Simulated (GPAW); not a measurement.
## GaS (P6_3/mmc): changed settings of a GW run in GPAW

Aim: change inputs of a GW run on GaS (P6_3/mmc) and see what moves.

Program: GPAW 26.7.0. Level of theory: LDA and many-body steps on it, plane waves. Results are calculated unless marked as measured.

### 1. The starting structure

Symmetry: P6_3/mmc, No. 194, hexagonal system. Conventional cell: a = 3.585 Å, b = 3.585 Å, c = 15.500 Å, α = 90.00°, β = 90.00°, γ = 120.00°. Nearest to Ga lie 3 S at 2.34 Å and 1 Ga at 2.48 Å. Nearest to S lie 3 Ga at 2.34 Å. Farther neighbours and most contacts between anions are not listed.

Structure file:

```
Ga S
1.0
     3.58500    0.00000    0.00000
    -1.79250    3.10470    0.00000
     0.00000    0.00000   15.50000
Ga S
4 4
Direct
  0.33333 0.66667 0.17000
  0.66667 0.33333 0.67000
  0.33333 0.66667 0.33000
  0.66667 0.33333 0.83000
  0.33333 0.66667 0.60000
  0.66667 0.33333 0.10000
  0.33333 0.66667 0.90000
  0.66667 0.33333 0.40000
```

The cell and positions come from the Crystallography Open Database and are kept as given unless a step says otherwise.

### 2. Base

This step: GPAW 26.7.0; G0W0 on LDA, plane waves, PAW.

G0W0 replaces the xc potential by the self-energy, built once from these orbitals. Only a window of levels is corrected, while the sums run over the empty bands that the input names.

run.py

```python
import json
import numpy as np
from gpaw.mpi import world
from gpaw.response.g0w0 import G0W0

gw = G0W0('full.gpw',
    filename='gw',
    kpts=[0],
    bands=(16, 20),
    ecut=50,
    nbands=138,
    integrate_gamma='WS',
    ppa=True)
gw.calculate()
res = {mode: {k: v for k, v in r.items() if k != 'sigma_eskwn'}
       for mode, r in gw.all_results.items()}

if world.rank == 0:
    with open('result.json', 'w') as f:
        json.dump(res, f, default=lambda x: x.tolist())
```

On the command line:

```
$ mpirun -n 4 gpaw python run.py
```

Numbers of over 12 decimals in the logs are rounded to 6 here.

Output:

```text
Using integrator: PointIntegrator
FrequencyGridDescriptor(from 0.000+0.000j to 0.000+27.211j eV, 2 points)
Nonperiodic BCs:  [False False False]
Using integrator: PointIntegrator
FrequencyGridDescriptor(from 0.000+0.000j to 0.000+27.211j eV, 2 points)
Nonperiodic BCs:  [False False False]
  ___  _ _ _
 |   || | | |
 | | || | | |
 |__ ||_____|
 |___|

BZ k-points: Symmetries present (total): 12

  [... matrices ...]
9 k-points: 3 x 3 x 1 Monkhorst-Pack grid
3 k-points in the irreducible part of the Brillouin zone
       k-points in crystal coordinates                weights
   0:     0.00000000    0.00000000    0.00000000          1/9
   1:     0.33333333    0.00000000    0.00000000          6/9
   2:     0.33333333    0.33333333    0.00000000          2/9

Distributing spins, k-points and bands (1 x 1 x 4) over 4 processes
Number of blocks: 1

Quasi particle states:
k-points (IBZ indices): [0]
Band range: (16, 20)
  [... matrices ...]
Computational parameters:
Plane wave cut-off: 50 eV
Number of bands: 138
Coulomb cutoff: None
Broadening: 0.1 eV

fxc modes: GW
Kernel: RPA
Using Godby-Needs plasmon-pole approximation:
  Fitting energy: i*E0, E0 = 1.000 Hartree
Summing all q:

Calculating screened Coulomb potential
No Coulomb truncation
FrequencyGridDescriptor(from 0.000+0.000j to 0.000+27.211j eV, 2 points)
Removing empty qpoint cache files...

Calculating chi0 body with:
    Ground state adapter containing:
    Number of spins: 1
    Number of kpoints: 9
    Number of irreducible kpoints: 3
    Number of completely occupied states: 18
    Number of partially occupied states: 18
    Occupied states memory: 7.119140625 M / cpu

    Linear response parametrization:
    q_c: [0.0, 0.0, 0.0]
    Number of frequency points: 2
    Planewave cutoff: 50.0
    Number of bands: 138
    Number of planewaves: 137
    Broadening (eta): 1e-06
    comm.size: 4
    kncomm.size: 4
    blockcomm.size: 1

    Memory estimate of potentially large arrays:
        chi0_wGG: 0.572784 M / cpu
Integrating chi0 body.

Symmetries of q_c:
    Direct symmetries (Uq -> q): 12
    Indirect symmetries (TUq -> q): 0
In total 12 allowed symmetries.

  [... matrices ...]
3 groups of equivalent kpoints. 66.666667% reduction.

Integral kind: response function
Integrating chi0 head and wings.

Symmetries of q_c:
    Direct symmetries (Uq -> q): 12
    Indirect symmetries (TUq -> q): 0
In total 12 allowed symmetries.

  [... matrices ...]
3 groups of equivalent kpoints. 66.666667% reduction.

Integral kind: response function wings

Calculating chi0 body with:
    Ground state adapter containing:
    Number of spins: 1
    Number of kpoints: 9
    Number of irreducible kpoints: 3
    Number of completely occupied states: 18
    Number of partially occupied states: 18
    Occupied states memory: 7.119140625 M / cpu

[... the further q-points ...]

Results:
f:      Occupation numbers
eps:     KS-eigenvalues [eV]
vxc:     KS vxc [eV]
exx:     Exact exchange [eV]
sigma:   Self-energies [eV]
dsigma:  Self-energy derivatives
Z:       Renormalization factors
qp:      QP-energies [eV]

k-point 0 (0): (0.000, 0.000, 0.000)                GW
band       f     eps     vxc     exx   sigma  dsigma       Z      qp
                                                                   GW
  16   1.000   2.797 -16.338 -19.030   2.643  -0.283   0.779   2.759
  17   1.000   4.257 -15.489 -17.128   1.752  -0.271   0.787   4.345
  18   0.000   5.683 -15.242 -10.207  -3.296  -0.248   0.801   7.076
  19   0.000   6.430 -15.482 -10.293  -3.394  -0.258   0.795   7.857
```

It took 9.2 s on 4 MPI ranks of Arm Neoverse V2, shared host; peak memory 1.2 GiB; 36 s of CPU time.

This step gave:

- G0W0 gap on the points computed: 2.731 eV
- least direct G0W0 gap on the computed points: 2.731 eV
- Z at the valence top: 0.7866
- Z at the conduction bottom: 0.8010
- starting gap on the mesh: 1.426 eV
- k of the valence top: 0, 0, 0
- k of the conduction bottom: 0, 0, 0

The gap on the mesh goes from 1.43 eV to 2.73 eV, a correction of +1.30 eV.

### 3. Low response cutoff

run.py, as its differences from that of step 2:

```diff
@@ -9,3 +9,3 @@
     bands=(16, 20),
-    ecut=50,
+    ecut=20,
     nbands=138,
```

On the command line:

```
$ mpirun -n 4 gpaw python run.py
```

Output:

```text
Using integrator: PointIntegrator
FrequencyGridDescriptor(from 0.000+0.000j to 0.000+27.211j eV, 2 points)
Nonperiodic BCs:  [False False False]
Using integrator: PointIntegrator
FrequencyGridDescriptor(from 0.000+0.000j to 0.000+27.211j eV, 2 points)
Nonperiodic BCs:  [False False False]
  ___  _ _ _
 |   || | | |
 | | || | | |
 |__ ||_____|
 |___|

BZ k-points: Symmetries present (total): 12

  [... matrices ...]
9 k-points: 3 x 3 x 1 Monkhorst-Pack grid
3 k-points in the irreducible part of the Brillouin zone
       k-points in crystal coordinates                weights
   0:     0.00000000    0.00000000    0.00000000          1/9
   1:     0.33333333    0.00000000    0.00000000          6/9
   2:     0.33333333    0.33333333    0.00000000          2/9

Distributing spins, k-points and bands (1 x 1 x 4) over 4 processes
Number of blocks: 1

Quasi particle states:
k-points (IBZ indices): [0]
Band range: (16, 20)
  [... matrices ...]
Computational parameters:
Plane wave cut-off: 20 eV
Number of bands: 138
Coulomb cutoff: None
Broadening: 0.1 eV

fxc modes: GW
Kernel: RPA
Using Godby-Needs plasmon-pole approximation:
  Fitting energy: i*E0, E0 = 1.000 Hartree
Summing all q:

Calculating screened Coulomb potential
No Coulomb truncation
FrequencyGridDescriptor(from 0.000+0.000j to 0.000+27.211j eV, 2 points)
Removing empty qpoint cache files...

Calculating chi0 body with:
    Ground state adapter containing:
    Number of spins: 1
    Number of kpoints: 9
    Number of irreducible kpoints: 3
    Number of completely occupied states: 18
    Number of partially occupied states: 18
    Occupied states memory: 7.119140625 M / cpu

    Linear response parametrization:
    q_c: [0.0, 0.0, 0.0]
    Number of frequency points: 2
    Planewave cutoff: 20.0
    Number of bands: 138
    Number of planewaves: 41
    Broadening (eta): 1e-06
    comm.size: 4
    kncomm.size: 4
    blockcomm.size: 1

    Memory estimate of potentially large arrays:
        chi0_wGG: 0.051300 M / cpu
Integrating chi0 body.

Symmetries of q_c:
    Direct symmetries (Uq -> q): 12
    Indirect symmetries (TUq -> q): 0
In total 12 allowed symmetries.

  [... matrices ...]
3 groups of equivalent kpoints. 66.666667% reduction.

Integral kind: response function
Integrating chi0 head and wings.

Symmetries of q_c:
    Direct symmetries (Uq -> q): 12
    Indirect symmetries (TUq -> q): 0
In total 12 allowed symmetries.

  [... matrices ...]
3 groups of equivalent kpoints. 66.666667% reduction.

Integral kind: response function wings

Calculating chi0 body with:
    Ground state adapter containing:
    Number of spins: 1
    Number of kpoints: 9
    Number of irreducible kpoints: 3
    Number of completely occupied states: 18
    Number of partially occupied states: 18
    Occupied states memory: 7.119140625 M / cpu

[... the further q-points ...]

Results:
f:      Occupation numbers
eps:     KS-eigenvalues [eV]
vxc:     KS vxc [eV]
exx:     Exact exchange [eV]
sigma:   Self-energies [eV]
dsigma:  Self-energy derivatives
Z:       Renormalization factors
qp:      QP-energies [eV]

k-point 0 (0): (0.000, 0.000, 0.000)                GW
band       f     eps     vxc     exx   sigma  dsigma       Z      qp
                                                                   GW
  16   1.000   2.797 -16.338 -19.030   2.857  -0.260   0.794   2.929
  17   1.000   4.257 -15.489 -17.128   1.993  -0.245   0.803   4.541
  18   0.000   5.683 -15.242 -10.207  -3.296  -0.231   0.812   7.096
  19   0.000   6.430 -15.482 -10.293  -3.311  -0.239   0.807   7.946
```

Run time: 8.2 s. Hardware: 4 MPI ranks; peak memory 1.4 GiB.

This step gave:

```
G0W0 gap on the points computed              : 2.555 eV
least direct G0W0 gap on the computed points : 2.555 eV
Z at the valence top                         : 0.8031
Z at the conduction bottom                   : 0.8122
starting gap on the mesh                     : 1.426 eV
k of the valence top                         : 0, 0, 0
k of the conduction bottom                   : 0, 0, 0
```

### 4. Wider window of levels

run.py, as its differences from that of step 3:

```diff
@@ -8,4 +8,4 @@
     kpts=[0],
-    bands=(16, 20),
-    ecut=20,
+    bands=(12, 22),
+    ecut=50,
     nbands=138,
```

On the command line:

```
$ mpirun -n 4 gpaw python run.py
```

Output:

```text
Using integrator: PointIntegrator
FrequencyGridDescriptor(from 0.000+0.000j to 0.000+27.211j eV, 2 points)
Nonperiodic BCs:  [False False False]
Using integrator: PointIntegrator
FrequencyGridDescriptor(from 0.000+0.000j to 0.000+27.211j eV, 2 points)
Nonperiodic BCs:  [False False False]
  ___  _ _ _
 |   || | | |
 | | || | | |
 |__ ||_____|
 |___|

BZ k-points: Symmetries present (total): 12

  [... matrices ...]
9 k-points: 3 x 3 x 1 Monkhorst-Pack grid
3 k-points in the irreducible part of the Brillouin zone
       k-points in crystal coordinates                weights
[...]
sigma:   Self-energies [eV]
dsigma:  Self-energy derivatives
Z:       Renormalization factors
qp:      QP-energies [eV]

k-point 0 (0): (0.000, 0.000, 0.000)                GW
band       f     eps     vxc     exx   sigma  dsigma       Z      qp
                                                                   GW
  12   1.000   2.704 -16.205 -18.922   2.663  -0.284   0.779   2.662
  13   1.000   2.704 -16.205 -18.922   2.663  -0.284   0.779   2.662
  14   1.000   2.713 -13.545 -15.511   1.842  -0.277   0.783   2.616
[...]
20   0.000   6.889 -13.717  -8.378  -3.671  -0.241   0.806   8.233
  21   0.000   7.102 -14.021  -8.661  -3.661  -0.244   0.804   8.467
```

The job ended after 11 s (4 MPI ranks; peak memory 1.4 GiB; 44 s of CPU time).

Numbers from this step:

| Item | Value |
| --- | --- |
| G0W0 gap on the points computed | 2.731 eV |
| least direct G0W0 gap on the computed points | 2.731 eV |
| starting gap on the mesh | 1.426 eV |
| k of the valence top | 0, 0, 0 |
| k of the conduction bottom | 0, 0, 0 |

Against G0W0 in GPAW (3×3×1 mesh, 138 bands, screening to 50 eV, Godby-Needs plasmon pole), the gap moves by +0.000 eV.

### 5. Treatment of q = 0

run.py, as its differences from that of step 4:

```diff
@@ -8,6 +8,6 @@
     kpts=[0],
-    bands=(12, 22),
+    bands=(16, 20),
     ecut=50,
     nbands=138,
-    integrate_gamma='WS',
+    integrate_gamma='reciprocal',
     ppa=True)
```

On the command line:

```
$ mpirun -n 4 gpaw python run.py
```

Output:

```text
Using integrator: PointIntegrator
FrequencyGridDescriptor(from 0.000+0.000j to 0.000+27.211j eV, 2 points)
Nonperiodic BCs:  [False False False]
Using integrator: PointIntegrator
FrequencyGridDescriptor(from 0.000+0.000j to 0.000+27.211j eV, 2 points)
Nonperiodic BCs:  [False False False]
  ___  _ _ _
 |   || | | |
 | | || | | |
 |__ ||_____|
 |___|

BZ k-points: Symmetries present (total): 12

  [... matrices ...]
9 k-points: 3 x 3 x 1 Monkhorst-Pack grid
3 k-points in the irreducible part of the Brillouin zone
       k-points in crystal coordinates                weights
[...]
Results:
f:      Occupation numbers
eps:     KS-eigenvalues [eV]
vxc:     KS vxc [eV]
exx:     Exact exchange [eV]
sigma:   Self-energies [eV]
dsigma:  Self-energy derivatives
Z:       Renormalization factors
qp:      QP-energies [eV]

k-point 0 (0): (0.000, 0.000, 0.000)                GW
band       f     eps     vxc     exx   sigma  dsigma       Z      qp
                                                                   GW
  16   1.000   2.797 -16.338 -19.030   2.644  -0.283   0.780   2.760
  17   1.000   4.257 -15.489 -17.128   1.714  -0.270   0.788   4.316
  18   0.000   5.683 -15.242 -10.207  -3.280  -0.247   0.802   7.090
  19   0.000   6.430 -15.482 -10.293  -3.381  -0.257   0.796   7.868
```

Wall time 9.2 s (4 MPI ranks); peak memory 1.2 GiB.

Numbers from this step:

```yaml
g0w0_gap_on_the_points_computed: 2.774 eV
least_direct_g0w0_gap_on_the_computed_points: 2.774 eV
starting_gap_on_the_mesh: 1.426 eV
k_of_the_valence_top: 0, 0, 0
k_of_the_conduction_bottom: 0, 0, 0
```

Against G0W0 in GPAW (3×3×1 mesh, 138 bands, screening to 50 eV, Godby-Needs plasmon pole), the gap moves by +0.043 eV.

### 6. Fit frequency of the plasmon pole

run.py, as its differences from that of step 5:

```diff
@@ -11,4 +11,5 @@
     nbands=138,
-    integrate_gamma='reciprocal',
-    ppa=True)
+    integrate_gamma='WS',
+    ppa=True,
+    E0=15.0)
 gw.calculate()
```

On the command line:

```
$ mpirun -n 4 gpaw python run.py
```

Output:

```text
Using integrator: PointIntegrator
FrequencyGridDescriptor(from 0.000+0.000j to 0.000+15.000j eV, 2 points)
Nonperiodic BCs:  [False False False]
Using integrator: PointIntegrator
FrequencyGridDescriptor(from 0.000+0.000j to 0.000+15.000j eV, 2 points)
Nonperiodic BCs:  [False False False]
  ___  _ _ _
 |   || | | |
 | | || | | |
 |__ ||_____|
 |___|

BZ k-points: Symmetries present (total): 12

  [... matrices ...]
9 k-points: 3 x 3 x 1 Monkhorst-Pack grid
3 k-points in the irreducible part of the Brillouin zone
       k-points in crystal coordinates                weights
[...]
Results:
f:      Occupation numbers
eps:     KS-eigenvalues [eV]
vxc:     KS vxc [eV]
exx:     Exact exchange [eV]
sigma:   Self-energies [eV]
dsigma:  Self-energy derivatives
Z:       Renormalization factors
qp:      QP-energies [eV]

k-point 0 (0): (0.000, 0.000, 0.000)                GW
band       f     eps     vxc     exx   sigma  dsigma       Z      qp
                                                                   GW
  16   1.000   2.797 -16.338 -19.030   2.657  -0.298   0.770   2.771
  17   1.000   4.257 -15.489 -17.128   1.775  -0.286   0.778   4.362
  18   0.000   5.683 -15.242 -10.207  -3.265  -0.259   0.794   7.089
  19   0.000   6.430 -15.482 -10.293  -3.368  -0.268   0.788   7.865
```

Run time: 9.2 s. Hardware: 4 MPI ranks; peak memory 1.2 GiB.

This step gave:

```
G0W0 gap on the points computed              : 2.727 eV
least direct G0W0 gap on the computed points : 2.727 eV
starting gap on the mesh                     : 1.426 eV
k of the valence top                         : 0, 0, 0
k of the conduction bottom                   : 0, 0, 0
```

Against G0W0 in GPAW (3×3×1 mesh, 138 bands, screening to 50 eV, Godby-Needs plasmon pole), the gap moves by −0.005 eV.

[end of part 1 of 2]

[Paths, hosts, dates, memory and timing lines, banners, echoed tables and standing remarks are left out of the program output.]

[Logs are printed without paths, hosts, clocks, repeated set-up lines and the standing remarks that a program may print on its own settings, such as how far it seeks lower states.]

[Runs of the session that timed out or met a known fault of the program may be left out.]

[Hosts, paths, dates, database ids (printed as entryN), source tags and the programs' standing remarks are cut or masked in the printed files.]
